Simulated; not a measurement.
# CdO (Monteponite, Fm-3m): cost and accuracy of phonon frequencies, part 3 of 3

Wanted: the same phonon run on CdO (Monteponite, Fm-3m) at several levels of theory.

DFT PBEsol, scalar-relativistic, plane waves, PAW; PAW set soft_1 (the session's first sound run).

So far, highest optical mode at the zone centre (no LO-TO term) (cm⁻¹): step 4 (phonons at this level, level PBEsol, PAW; PAW set soft 1) 254; step 6 (LDA, PAW; PAW set soft_1, cell volume -3.5 %) 268; step 8 (PBE, PAW; PAW set soft_1, cell volume +5.0 %) 228.

### 9. Relaxation at the next level, level PBE+D3(BJ), PAW; PAW set soft 1, dispersion d3bj (continued)

Level of this step: DFT PBE+D3(BJ), scalar-relativistic, plane waves, PAW; PAW set soft_1.

Step by step:

```
step  energy less that of the first step (eV)  largest force component (eV/Å)  pressure (GPa)  volume (Å³)
   1                                   0.0000                          0.0000            3.30        25.80
   2                                  -0.0043                          0.0000           -0.57        26.50
   3                                  -0.0047                          0.0000           -0.02        26.39
   4                                  -0.0048                          0.0000            0.00        26.39
  5*                                  -0.0061                          0.0000            0.07        26.39
   6                                  -0.0061                          0.0000            0.00        26.40
  7*                                  -0.0061                          0.0000            0.00        26.40
```

Relaxation steps marked * repeat the geometry before them on a plane-wave basis chosen anew for their cell, so energy and pressure can jump there.

The run keeps the 48 symmetry operations that it works with, so distortions that break them were not tested.

```
conventional cell, symmetrised  before  after  change
                         a (Å)   4.691  4.727  +0.8 %
                         b (Å)   4.691  4.727  +0.8 %
                         c (Å)   4.691  4.727  +0.8 %
              volume (Å³/atom)   12.90  13.20  +2.3 %
```

The relaxed structure:

```xyz
2
Lattice="0.0000 2.3635 2.3635 2.3635 0.0000 2.3635 2.3635 2.3635 0.0000" Properties=species:S:1:pos:R:3 pbc="T T T"
Cd    0.0000    0.0000    0.0000
O     2.3635    2.3635    2.3635
```

The volume is 13.20 Å³/atom, +2.3 % against the base level.

The cell grew by 2.3 % in volume.

### 10. Phonons at this level, level PBE+D3(BJ), PAW; PAW set soft 1, dispersion d3bj

Phonons at this level's own cell.

The input, input.yaml:

```yaml
crystal:
  lattice:
    - [0.0, 2.363475299, 2.363475299]
    - [2.363475299, 0.0, 2.363475299]
    - [2.363475299, 2.363475299, 0.0]
  atoms:
    - { symbol: Cd, position: [0.0, 0.0, 0.0] }
    - { symbol: O, position: [0.5, 0.5, 0.5] }
kpoints:
  mp_grid: { grid: [16, 16, 16] }
hamiltonian:
  xc: pbe
  dispersion: d3bj
  pseudopotentials: { kind: paw, paw: { folder: soft_1 } }
scf:
  occupations: { method: methfessel_paxton, width: 0.2 }
output:
  eigenvalues: true
phonons:
  method: dfpt
```

The run is started by

```
$ dft run input.yaml --threads 4 --pin off --max-ram 16384MiB --backend cpu --events-out ev --progress --plain --runs-dir out
```

Numbers of over 12 decimals in the logs are rounded to 6 here.

What it wrote:

```text
[...]
Crystal: 2 atoms, lattice volume = 26.405 Å³
Basis set: ecut = 420 eV, 531 PW (Γ), exchange–correlation on 48×48×48 points (8 copies of the dense FFT grid, shifted against one another)
Bands: 17, of which v1, the nominal top of the filled ones, is band 13 counted from 1 (12 counted from 0)
Symmetry: 48 space group operations
k-points: 349 of 4096 (irreducible under 8 space group operations, time reversal used)
[...]
ASR residual: 5.667e-5 → 0.000e0 eV/Å²; symmetrization residual: 1.014e-6 eV/Å²
  pairwise dispersion correction: d3bj (s6 = 1.0, s8 = 0.7875, a1 = 0.4289, a2_bohr = 4.4407), with the weights of each atom's references fixed at the reference crystal's, and the forces and stress that the weights' published response gives there kept as a pressure on the atom's counted neighbours (hamiltonian.dispersion)
  ASR residual per site (eV/Å²): 1.49e-5 5.67e-5
  Γ frequencies (cm⁻¹): 0.00 0.00 0.00 248.81 248.81 248.81
[...]
[key lines of the parts left out:]
SCF converged after 8 iterations
Free energy (F): -8822.083749 eV
Fermi energy:    12.366787 eV
```

It took 12 s on 4 threads of Arm Neoverse V1, shared host; peak memory 0.72 GiB.

The highest optical mode at the zone centre (no LO-TO term) is 248.8 cm⁻¹, -4.8 cm⁻¹ against the base run, at a volume +2.3 % from the base.

### 11. The series together

Times are for 4 threads of Arm Neoverse V1, shared host. The series side by side:

```
no.                            level  highest optical mode at the zone centre (no LO-TO term) (cm⁻¹)  volume per atom (Å³)  time  memory (GiB)
  1      PBEsol, PAW; PAW set soft_1                                                           253.6                 12.90  12 s          0.72
  2         LDA, PAW; PAW set soft_1                                                           267.9                 12.45  11 s          0.70
  3         PBE, PAW; PAW set soft_1                                                           228.0                 13.55  12 s          0.72
  4  PBE+D3(BJ), PAW; PAW set soft_1                                                           248.8                 13.20  12 s          0.72
```

### 12. The ladder

All rungs together, with their cost.

Cost is the CPU time of the rung's last relaxation and its phonon run. Ladder, by row:

```
                          level  volume (Å³/atom)  gap on mesh (eV)  highest optical mode at Γ (cm⁻¹)  lowest solved mode, acoustic zeros apart (cm⁻¹)  highest frequency (cm⁻¹)  zero-point energy (eV/cell)  mean ε∞  core-minutes
    PBEsol, PAW; PAW set soft_1              12.9                 0                             253.6                                            253.6                         –                            –        –           0.9
       LDA, PAW; PAW set soft_1             12.45                 0                             267.9                                            267.9                         –                            –        –           1.1
       PBE, PAW; PAW set soft_1             13.55                 0                               228                                              228                         –                            –        –           1.1
PBE+D3(BJ), PAW; PAW set soft_1              13.2                 0                             248.8                                            248.8                         –                            –        –           1.1
```

### 13. Results

```
highest optical mode at the zone centre (no LO-TO term), PBEsol, PAW; PAW set soft_1     : 254 cm⁻¹
highest optical mode at the zone centre (no LO-TO term), LDA, PAW; PAW set soft_1        : 268 cm⁻¹
highest optical mode at the zone centre (no LO-TO term), PBE, PAW; PAW set soft_1        : 228 cm⁻¹
highest optical mode at the zone centre (no LO-TO term), PBE+D3(BJ), PAW; PAW set soft_1 : 249 cm⁻¹
```

What this shows: Across the rungs the highest optical mode at the zone centre (no LO-TO term) spans 228 cm⁻¹ (PBE, PAW; PAW set soft_1) to 268 cm⁻¹ (LDA, PAW; PAW set soft_1), a spread of 15.7 % of the base value, while the cell spans 12.45 (LDA, PAW; PAW set soft_1) to 13.55 Å³/atom (PBE, PAW; PAW set soft_1). Rung by rung, a larger cell goes with a softer mode, which suggests that volume drives much of the spread. The phonon runs cost from 40 s (LDA, PAW; PAW set soft_1) to 43 s (PBE, PAW; PAW set soft_1) of CPU time. With no gap, or one that is small against the smearing, the frequencies hang on the k mesh and the smearing, most of all near Kohn anomalies. A semilocal functional can close a gap that the real compound would have, so the metallic treatment may be an artefact of the level. The PAW files were made for PBE and serve the other functionals too. In the phonons the program treats the change of the C6 weights of the dispersion term with coordination only in part. These are harmonic frequencies at zero temperature: anharmonic shifts, linewidths and thermal expansion are left out.

Comparison with the measured values:

```
                            quantity  measured  PBEsol, PAW; PAW set soft_1  LDA, PAW; PAW set soft_1  PBE, PAW; PAW set soft_1  PBE+D3(BJ), PAW; PAW set soft_1
infrared mode, zone-centre TO (cm⁻¹)       262                 254 (-3.2 %)              268 (+2.3 %)             228 (-13.0 %)                     249 (-5.0 %)
```

Measured values from pmc:5244377 (2017).

Verdict: For the infrared mode, of the levels listed nearest comes LDA, PAW; PAW set soft_1 (+2.3 %, good agreement) and farthest PBE, PAW; PAW set soft_1 (-13.0 %, a clear miss). The grades are ours: good and fair within 3 and 7 % for the infrared mode. Zero-point motion and thermal expansion are not in the computed infrared mode.

[Logs are printed without paths, hosts, clocks, repeated set-up lines and the standing remarks that a program may print on its own settings, such as how far it seeks lower states.]

[Hosts, paths, dates, database ids (printed as entryN), source tags and the programs' standing remarks are cut or masked in the printed files.]
